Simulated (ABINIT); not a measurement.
# Excitons of AlAs (F-43m): kernels and approximations, part 3 of 3

Wanted: excitons and ε₂ of AlAs (F-43m), with cost.

ABINIT 10.8.3; PBE and many-body steps on it, plane waves. Known limits of the many-body steps: not at the basis limit; no spin-orbit coupling; bindings not settled in the k mesh.

So far. Step 8 (Dielectric constant by perturbation theory): The field response gives a mean ε∞ of 9.42, which the model screening below takes as its input. Step 10 (Empty states on the mesh, 6×6×6 mesh, 27 bands): On this mesh the gap is 1.506 eV.

## Step 12: Empty states on the mesh, 8×8×8 mesh, 27 bands

This step: DFT, PBE, plane waves, norm-conserving pseudopotentials.

The input, run.abi:

```
acell 3*1.0 Angstrom
rprim 
  0.000000000000 2.830400000000 2.830400000000
  2.830400000000 0.000000000000 2.830400000000
  2.830400000000 2.830400000000 -0.000000000000
ntypat 2
znucl 13 33
natom 2
typat 1 2
xred 
  0.000000000000 0.000000000000 0.000000000000
  0.250000000000 0.250000000000 0.250000000000
pp_dirpath "pseudos"
pseudos "Al.upf, As.upf"
ecut 44
ngkpt 8 8 8
nshiftk 1
shiftk 0.11 0.21 0.31
kptopt 3
chksymbreak 0
iscf -2
irdden 1
istwfk *1
nband 27
nbdbuf 4
tolwfr 1e-09
nstep 60
prtvol 0
indata_prefix "in"
outdata_prefix "out"
tmpdata_prefix "tmp"
```

The run is started by

```bash
$ OMP_NUM_THREADS=1 mpirun -n 8 abinit run.abi > log
```

Numbers of over 12 decimals in the logs are rounded to 6 here.

Log:

```text
.Version 10.8.3 of ABINIT. v10.8.2 released Aug 2026.

 Symmetries : space group F-4 3 m (#216); Bravais cF (face-center cubic)
[... echo of the input left out ...]
== DATASET  1 ==================================================================
-   mpi_nproc: 8, omp_nthreads: 1 (-1 if OMP is not activated)

--- !DatasetInfo
iteration_state: {dtset: 1, }
dimensions: {natom: 2, nkpt: 512, mband: 27, nsppol: 1, nspinor: 1, nspden: 1, mpw: 4286, }
cutoff_energies: {ecut:  44.0, pawecutdg:  -1.0, }
[...]
-1.10116   -0.27302    0.15773    0.16175    0.16251    0.24273    0.31982    0.32183
   0.32252    0.49037    0.49197    0.49506    0.58361    0.58482    0.58932    0.71495
   1.02751    1.02966    1.03633
 prteigrs : prtvol=0 or 1, do not print more k-points.

== END DATASET(S) ==============================================================
================================================================================

 -outvars: echo values of variables after computation  --------
            nband          27
             nkpt         512
          spgroup         216
 [... the other variables as echoed above ...]

 Calculation completed.
```

Elapsed: 2.1 min, on 8 MPI ranks of Arm Neoverse V1, shared host; peak memory 1.4 GiB.

Numbers from this step:

* gap: 1.476 eV
* k of the valence top: 0.0138, 0.0263, 0.0388
* k of the conduction bottom: 0.0138, -0.4737, -0.4612
* least direct gap: 2.183 eV
* k points computed: 512
* lowest point of the top converged band, above the valence top: 11.61 eV

On this mesh the gap is 1.476 eV.

## Step 13: Denser, shifted k mesh (8×8×8)

This step: Bethe-Salpeter equation on PBE with a scissors shift, plane waves, norm-conserving pseudopotentials.

Changes to run.abi since step 12:

```diff
@@ -20,10 +20,23 @@
 chksymbreak 0
-iscf -2
+istwfk *1
+occopt 1
+irdwfk 1
+optdriver 99
+bs_calctype 1
+mbpt_sciss 0.478 eV
+bs_loband 11
+nband 17
+bs_exchange_term 1
+bs_coulomb_term 21
+bs_coupling 0
+bs_algorithm 2
+bs_freq_mesh 0 9 0.05 eV
+zcut 0.15 eV
+ecuteps 3
+ecutwfn 22
+inclvkb 2
+mdf_epsinf 9.42
 irdden 1
-istwfk *1
-nband 27
-nbdbuf 4
-tolwfr 1e-09
-nstep 60
-prtvol 0
+bs_haydock_niter 300
+bs_haydock_tol -0.02 0
 indata_prefix "in"
```

Log:

```text
.Version 10.8.3 of ABINIT. v10.8.2 released Aug 2026.

 Symmetries : space group F-4 3 m (#216); Bravais cF (face-center cubic)
[... echo of the input left out ...]
== DATASET  1 ==================================================================
-   mpi_nproc: 8, omp_nthreads: 1 (-1 if OMP is not activated)

--- !DatasetInfo
iteration_state: {dtset: 1, }
dimensions: {natom: 2, nkpt: 512, mband: 17, nsppol: 1, nspinor: 1, nspden: 1, mpw: 1524, }
cutoff_energies: {ecut:  22.0, pawecutdg:  -1.0, }
[...]
0.0500   9.9393   0.0080   9.0416   0.0056   9.8485   0.0076
   0.1000   9.9432   0.0159   9.0444   0.0111   9.8523   0.0153
[...]
0.4000  10.0233   0.0653   9.1003   0.0454   9.9292   0.0625
   0.4500  10.0463   0.0739   9.1163   0.0513   9.9512   0.0708

== END DATASET(S) ==============================================================
================================================================================

 -outvars: echo values of variables after computation  --------
           etotal      0.0000000000E+00
            nband          17
             nkpt         512
          spgroup         216
 [... the other variables as echoed above ...]

 Calculation completed.
```

Wall time 8.5 min (8 MPI ranks); peak memory 6.8 GiB; 68 min of CPU time.

This step gave:

| Property | Result |
| --- | --- |
| direct gap of the transition levels | 2.661 eV |
| transitions in the window | 6144 |
| Coulomb term of one mesh cell | 0.1522 eV |

## Step 14: The runs together

Times are wall times on 8 MPI ranks of Arm Neoverse V1, shared host, good to a factor of about two.

```csv
run,mesh,transitions,broadening (eV),direct gap (eV),lowest state (eV),binding (eV),mesh cell's term (eV),tallest peak (eV),height,time
excitons,6×6×6,1944,0.15,2.522,2.333,0.190,0.189,4.25,40.0,86 s
triplet (no exchange term),6×6×6,1944,0.15,2.522,2.325,0.197,0.189,-,-,86 s
beyond Tamm-Dancoff,6×6×6,1296,0.15,2.522,2.330,0.192,0.189,4.25,37.7,2.3 min
model screening,6×6×6,1944,0.15,2.522,-,-,0.203,4.30,40.9,56 s
shifted k mesh (6×6×6),6×6×6,2592,0.15,2.757,-,-,0.203,4.30,33.7,1.7 min
"denser, shifted k mesh (8×8×8)",8×8×8,6144,0.15,2.661,-,-,0.152,4.25,30.8,8.5 min
```

## Step 15: Results

```
excitons                       : lowest state 2.333 eV (not settled in the k mesh)
triplet (no exchange term)     : lowest state 2.325 eV (not settled in the k mesh)
beyond Tamm-Dancoff            : lowest state 2.330 eV (not settled in the k mesh)
model screening                : tallest peak 4.3 eV
shifted k mesh (6×6×6)         : tallest peak 4.3 eV
denser, shifted k mesh (8×8×8) : tallest peak 4.2 eV
```

**Reading.** On the 6×6×6 mesh the lowest exciton lies at 2.333 eV, 0.190 eV below the direct gap; one cell of the mesh carries a screened Coulomb term of 0.19 eV, so this binding is not shown settled. The rigid shift leaves the direct gap −0.26 eV from the G0W0 value, so all exciton energies with it are off by about as much; bindings are little touched. Triplet (no exchange term), against «excitons (6×6×6)»: the lowest state moves by −0.008 eV (keys changed: bs_exchange_term and bs_freq_mesh). Triplets are dark. Beyond Tamm-Dancoff, against «excitons (6×6×6)»: the lowest state stays within 0.01 eV (keys changed: nband, bs_coupling and bs_freq_mesh). Model screening, against «excitons (6×6×6)»: the tallest peak goes from 4.25 eV to 4.30 eV (keys changed: bs_coulomb_term, bs_algorithm, irdscr, mdf_epsinf, irdden, bs_haydock_niter and bs_haydock_tol). Shifted k mesh (6×6×6), against «model screening (6×6×6)»: the tallest peak stays (keys changed: shiftk, kptopt, nband and ecuteps). Denser, shifted k mesh (8×8×8), against «shifted k mesh (6×6×6)»: the tallest peak goes from 4.30 eV to 4.25 eV (keys changed: ngkpt). For «beyond Tamm-Dancoff» the program prints the energy to 0.01 eV alone, so further digits and smaller shifts mean nothing. A rigid shift treats all transitions alike. In the G0W0 table the openings from the upper filled bands to the empty bands at the same k run from +0.64 to +0.82 eV (median +0.64), where the shift is +0.48 eV, so peaks stand off by such differences. Lines within a few meV of each other can be one level split by numerical noise, or distinct levels. Screening is static and electronic alone, and only transitions inside the band window count. The many-body steps are scalar-relativistic: spin-orbit coupling is not in them.

[Paths, hosts, dates, memory and timing lines, banners, echoed tables and standing remarks are left out of the program output.]

[Logs are printed without paths, hosts, clocks, repeated set-up lines and the standing remarks that a program may print on its own settings, such as how far it seeks lower states.]

[Runs of the session that timed out or met a known fault of the program may be left out.]

[Hosts, paths, dates, database ids (printed as entryN), source tags and the programs' standing remarks are cut or masked in the printed files.]

[G0W0 gaps are taken among the corrected bands and points alone; a level outside them can change the order at an edge.]

[Where the unnamed code stands beside ABINIT at settings called matched, ABINIT's density can come from a denser mesh and the files from another edition; pairs whose starting gaps differed by over 0.03 eV were left out, so agreement reads better than it is.]
